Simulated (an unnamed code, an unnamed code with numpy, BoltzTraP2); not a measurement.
# Band extrema and thermoelectric coefficients of CrO3, part 5 of 5

Aim: where do the bands of CrO3 have their extrema, how heavy are electrons and holes, and what Seebeck coefficient follows?

unnamed code; DFT PBEsol, scalar-relativistic, plane waves, PAW.

So far. Step 9 (Effective masses): The refined gap is 1.626 eV, within a few meV of the value on the ground-state mesh. Step 10 (Boltzmann transport at constant relaxation time): The thermal density-of-states mass of electrons, 1.8 mₑ, differs from 1.6 mₑ from the curvature and the valley count: higher valleys or non-parabolic bands add states within kT.

**11. BoltzTraP2**

A public code on the same bands checks the own sums.

This step: DFT PBEsol, scalar-relativistic, plane waves, PAW; rigid bands, constant relaxation time (BoltzTraP2 26.3.1).

On the command line:

```
$ btp2 -vv -n 2 interpolate -m 5 -e -0.1 -E 0.1 boltztrap.boltztrap
$ btp2 -vv -n 2 integrate interpolation.bt2 300:801:250
```

Numbers of over 12 decimals in the logs are rounded to 6 here.

The program printed:

```text
[... loader messages cut ...]
INFO    │ successfully loaded a VASP calculation
INFO    │ Fermi energy: 0.060367
INFO    │ Number of independent second-order linear response tensors: 3
INFO    │ Nvalence (before BANDANA) = 32.0
INFO    │ BANDANA output
INFO    │ 12 -0.062575 -0.031889 True
INFO    │ 13 -0.050427 -0.00735289 True
INFO    │ 14 -0.027521 0.018552 True
INFO    │ 15 -0.0013876 0.030458 True
INFO    │ 16 0.090272 0.133024 True
INFO    │ 17 0.113416 0.145762 True
INFO    │ 18 0.139992 0.211815 True
INFO    │ Nvalence (after BANDANA chops off low and high lying bands) = 8.0
INFO    │ there are 387 irreducible k points in the input
INFO    │ 1935 irreducible k points have been requested
INFO    │ 8 unique rotations
INFO    │ 15480 total k points in the sphere
INFO    │ 2178 irreducible k points have been generated
INFO    │ the interpolation took 0.24 s
INFO    │ about to save the results to <dir>
INFO    │ saving the results took 0.0596 s
INFO    │ successfully loaded a BT2 calculation
INFO    │ Fermi energy: 0.060367
INFO    │ sucessfully loaded interpolation.bt2
INFO    │ rebuilding the bands took 0.23 s
INFO    │ computing the DOS took 0.0779 s
INFO    │ smoothing the DOS took 0.000491 s
INFO    │ Temperatures: [300. 550. 800.]
INFO    │ Fermi level from DFT: 0.060367
INFO    │ Refined Fermi level: 0.060577
INFO    │ Intrinsic chemical potential for each T: [0.06057717 0.06057717 0.06057717]
INFO    │ Chemical potentials: [-0.03913985 -0.03866501 -0.03819016 -0.03771532 -0.03724048 -0.03676563
INFO    │  ...
INFO    │ computing the FD moments took 0.091 s
INFO    │ trace output file: interpolation.trace
INFO    │ conductivity/seebeck output file: interpolation.condtens
INFO    │ Hall coefficient output file: interpolation.halltens
INFO    │ JSON output file: interpolation.btj
```

Run time: 3.2 s. Hardware: 2 threads of Intel Xeon 6975P-C (Granite Rapids), shared host; peak memory 0.59 GiB.

Resolved: 1.6 or more steps of the interpolation mesh to the thermal or Fermi wavevector, and some 400 points in the thermal shell; interpolated between the rows of .condtens and .halltens to the stated doping. Transport, by row:

```
T (K)  doping (cm^-3, + holes)  mu - E_VBM (eV)  S x (uV/K)  S y (uV/K)  S z (uV/K)  sigma/tau x (1/(Ω m s))  sigma/tau y (1/(Ω m s))  sigma/tau z (1/(Ω m s))  kappa_e/tau x (W/(m K s))  kappa_e/tau y (W/(m K s))  kappa_e/tau z (W/(m K s))  R_H xyz, B along z (cm³/C)  resolved by the mesh
  300                 -1.00e21             1.78       -83.4       -59.5       -57.1                  3.30e19                  5.90e18                  3.93e18                    2.33e14                    3.57e13                    2.48e13                     -0.0065                   yes
  300                 -3.00e20            1.702      -126.9        -110      -108.9                  1.16e19                  2.42e18                  1.65e18                    7.74e13                    1.46e13                    9.89e12                     -0.0216                    no
  300                 -1.00e20            1.653      -196.2      -178.4      -178.2                  4.05e18                  9.13e17                  6.26e17                    2.58e13                    5.29e12                    3.55e12                     -0.0646                    no
  300                 -3.00e19            1.612      -288.7      -268.2      -269.4                  1.22e18                  2.90e17                  1.98e17                    7.64e12                    1.63e12                    1.09e12                      -0.214                   yes
  300                 -1.00e19            1.581        -379      -358.3      -359.7                  4.07e17                  9.85e16                  6.70e16                    2.56e12                    5.47e11                    3.67e11                      -0.639                   yes
  300                 -1.00e18             1.52        -575      -554.7        -556                  4.08e16                  9.94e15                  6.75e15                    2.57e11                    5.47e10                    3.68e10                       -6.38                   yes
  300                  1.00e18            0.153       687.9         722       724.5                  2.44e15                  1.28e16                  8.47e15                    1.02e10                    6.54e10                    4.39e10                        6.18                   yes
  300                  1.00e19           0.0932       489.8       523.9       526.4                  2.43e16                  1.28e17                  8.47e16                    1.03e11                    6.56e11                    4.41e11                       0.617                   yes
  300                  3.00e19           0.0643       395.7       429.7       432.2                  7.24e16                  3.83e17                  2.54e17                    3.09e11                    1.97e12                    1.32e12                       0.206                   yes
  300                  1.00e20           0.0316       293.8       327.6         330                  2.36e17                  1.27e18                  8.44e17                    1.02e12                    6.57e12                    4.41e12                      0.0615                   yes
  300                  3.00e20          -0.0013       204.2       237.2       239.5                  6.65e17                  3.76e18                  2.51e18                    3.03e12                    1.97e13                    1.33e13                      0.0204                   yes
  300                  1.00e21          -0.0471       115.7       145.4       147.2                  1.85e18                  1.21e19                  8.11e18                    9.74e12                    6.58e13                    4.47e13                     0.00591                   yes
  550                 -1.00e21             1.76      -132.7       -90.1       -91.5                  3.12e19                  4.94e18                  3.35e18                    3.51e14                    3.77e13                    2.69e13                    -0.00692                   yes
  550                 -3.00e20            1.669      -206.4      -171.6      -171.4                  1.04e19                  1.93e18                  1.32e18                    1.18e14                    1.54e13                    1.07e13                     -0.0227                   yes
  550                 -1.00e20            1.605      -288.6      -255.4      -255.2                  3.60e18                  7.10e17                  4.84e17                    4.05e13                    5.67e12                    3.91e12                     -0.0676                   yes
  550                 -3.00e19            1.543      -387.4      -354.4      -354.4                  1.10e18                  2.21e17                  1.51e17                    1.23e13                    1.76e12                    1.21e12                      -0.225                   yes
  550                 -1.00e19            1.489      -480.5      -447.7      -447.6                  3.66e17                  7.46e16                  5.08e16                    4.10e12                    5.94e11                    4.08e11                      -0.673                   yes
  550                 -1.00e18            1.379      -678.2      -645.4      -645.4                  3.67e16                  7.50e15                  5.11e15                    4.10e11                    5.97e10                    4.09e10                       -6.72                   yes
  550                  1.00e18           0.3262       769.6       790.6       793.3                  1.74e15                  1.13e16                  7.63e15                    1.58e10                    8.69e10                    5.98e10                        5.81                   yes
  550                  1.00e19           0.2169       571.5       592.2       594.9                  1.74e16                  1.13e17                  7.63e16                    1.59e11                    8.71e11                    5.99e11                       0.581                   yes
  550                  3.00e19           0.1645       477.1       497.7       500.4                  5.21e16                  3.39e17                  2.29e17                    4.77e11                    2.61e12                    1.80e12                       0.193                   yes
  550                  1.00e20           0.1063       374.3       394.3         397                  1.72e17                  1.12e18                  7.60e17                    1.59e12                    8.70e12                    5.99e12                      0.0577                   yes
  550                  3.00e20            0.051       282.5       300.8       303.5                  5.00e17                  3.34e18                  2.26e18                    4.79e12                    2.61e13                    1.80e13                       0.019                   yes
  550                  1.00e21           -0.017       188.5       200.7       203.3                  1.52e18                  1.08e19                  7.32e18                    1.60e13                    8.62e13                    5.96e13                     0.00542                   yes
  800                 -1.00e21            1.732      -170.9      -110.9      -113.6                  2.92e19                  3.99e18                  2.73e18                    4.27e14                    2.96e13                    2.16e13                    -0.00737                   yes
  800                 -3.00e20            1.623      -258.7      -206.5      -207.9                  9.43e18                  1.50e18                  1.02e18                    1.39e14                    1.16e13                    8.35e12                     -0.0241                   yes
  800                 -1.00e20            1.538      -347.1        -297      -298.2                  3.23e18                  5.38e17                  3.67e17                    4.75e13                    4.23e12                    3.02e12                     -0.0719                   yes
  800                 -3.00e19            1.452      -448.4      -399.1      -400.1                  9.77e17                  1.66e17                  1.13e17                    1.44e13                    1.31e12                    9.33e11                      -0.239                   yes
  800                 -1.00e19            1.375      -542.4      -493.2      -494.2                  3.27e17                  5.58e16                  3.81e16                    4.80e12                    4.41e11                    3.14e11                      -0.716                   yes
  800                 -1.00e18            1.216      -740.4      -691.4      -692.4                  3.27e16                  5.60e15                  3.82e15                    4.79e11                    4.45e10                    3.16e10                       -7.16                   yes
  800                  1.00e18           0.5154       829.1       826.3       829.1                  1.46e15                  9.81e15                  6.71e15                    2.42e10                    9.18e10                    6.40e10                        5.17                   yes
  800                  1.00e19           0.3565       632.2         628       630.7                  1.45e16                  9.81e16                  6.70e16                    2.18e11                    9.16e11                    6.38e11                       0.517                   yes
  800                  3.00e19           0.2805       537.8       533.4       536.1                  4.36e16                  2.94e17                  2.01e17                    6.56e11                    2.75e12                    1.91e12                       0.172                   yes
  800                  1.00e20           0.1966       434.8       429.8       432.5                  1.44e17                  9.77e17                  6.68e17                    2.19e12                    9.15e12                    6.37e12                      0.0513                   yes
  800                  3.00e20           0.1183       342.2       335.5       338.3                  4.26e17                  2.90e18                  1.99e18                    6.57e12                    2.74e13                    1.91e13                      0.0168                   yes
  800                  1.00e21           0.0263       245.6       233.2       235.9                  1.35e18                  9.37e18                  6.43e18                    2.18e13                    9.02e13                    6.29e13                     0.00476                   yes
```

Where its mesh resolves the carriers it lies within 2 µV/K of the own sums, in the mean over directions.

**12. Transport again, with the gap or the interpolation changed**

Another number of star functions tests whether the interpolation has settled.

This step: DFT PBEsol, scalar-relativistic, plane waves, PAW (unnamed code with numpy post-processing).

Mean of the diagonal. Seebeck coefficient against n-type doping:

| n-type doping (cm^-3) | 300 K (μV/K) | 600 K (μV/K) | 900 K (μV/K) |
| --- | --- | --- | --- |
| 1.0e17 | -762 | -867 | -749 |
| 1.0e18 | -564 | -669 | -720 |
| 3.0e18 | -469 | -574 | -627 |
| 1.0e19 | -367 | -471 | -524 |
| 3.0e19 | -276 | -378 | -430 |
| 1.0e20 | -183 | -278 | -327 |
| 3.0e20 | -114 | -193 | -236 |
| 1.0e21 | -65.8 | -111 | -140 |

Mean of the diagonal. Seebeck coefficient against p-type doping:

```csv
p-type doping (cm^-3),300 K (μV/K),600 K (μV/K),900 K (μV/K)
1.0e17,911,993,529
1.0e18,713,795,828
3.0e18,618,700,746
1.0e19,515,597,644
3.0e19,420,502,549
1.0e20,318,399,446
3.0e20,228,306,352
1.0e21,136,207,251
```

Settings: bands on 16×12×12 points, 956 star functions (2 a point), sums on 70×48×48; no shift of the gap.

For p-type 1e18 cm⁻³ at 900 K the Seebeck coefficient goes from 828 to 828 µV/K.

**13. Results**

```
gap                                                      : 1.626 eV, indirect
valence-band maximum                                     : k = (0.22, -0.5, 0.5)
conduction-band minimum                                  : Z
electron masses (mₑ)                                     : 0.581, 2.2, 3.11
hole masses (mₑ)                                         : 1.73, 2.72, 5.47
hole valleys                                             : 2
Seebeck coefficient at 300 K, n-type 1e19 cm⁻³ (x, y, z) : -376, -364, -361 µV/K
Seebeck coefficient at 300 K, p-type 1e19 cm⁻³ (x, y, z) : 491, 525, 527 µV/K
```

**Reading.** CrO3 has an indirect gap of 1.63 eV at this level, from k = (0.22, -0.5, 0.5) to Z, with conductivity masses of 1.2 mₑ (from the curvature) for electrons and 2.7 mₑ for holes. The conduction valley is strongly anisotropic: its heaviest mass is 5.4 times its lightest. At 1e20 cm⁻³ and 300 K the power factor over τ is larger for holes, by a factor of 1.2; equal relaxation times are assumed, which favours heavy bands. BoltzTraP2 and the finer own interpolation differ by 1 µV/K in the median over 10 shared points, 2 at most. Between 1e17 and 1e18 cm⁻³ the Seebeck coefficient of holes falls by 198 µV/K, the (k/e) ln 10 = 198 µV/K a decade of a non-degenerate gas. Semilocal functionals usually give gaps that are too small, and light masses that are too light along with them. The run has no spin, although the cell holds d or f elements that can carry moments. Principal masses come from a fit over all directions and scatter against single directions by up to about 15 % where the bands are not parabolic. Heavy hole masses rest on level differences of a few meV, which the changing plane-wave count disturbs at this cutoff; they can be off by a quarter.

[Launcher and loader lines and one remark on files are left out of these logs.]

[Logs are printed without paths, hosts, clocks, repeated set-up lines and the standing remarks that a program may print on its own settings, such as how far it seeks lower states.]

[Hosts, paths, dates, database ids (printed as entryN), source tags and the programs' standing remarks are cut or masked in the printed files.]
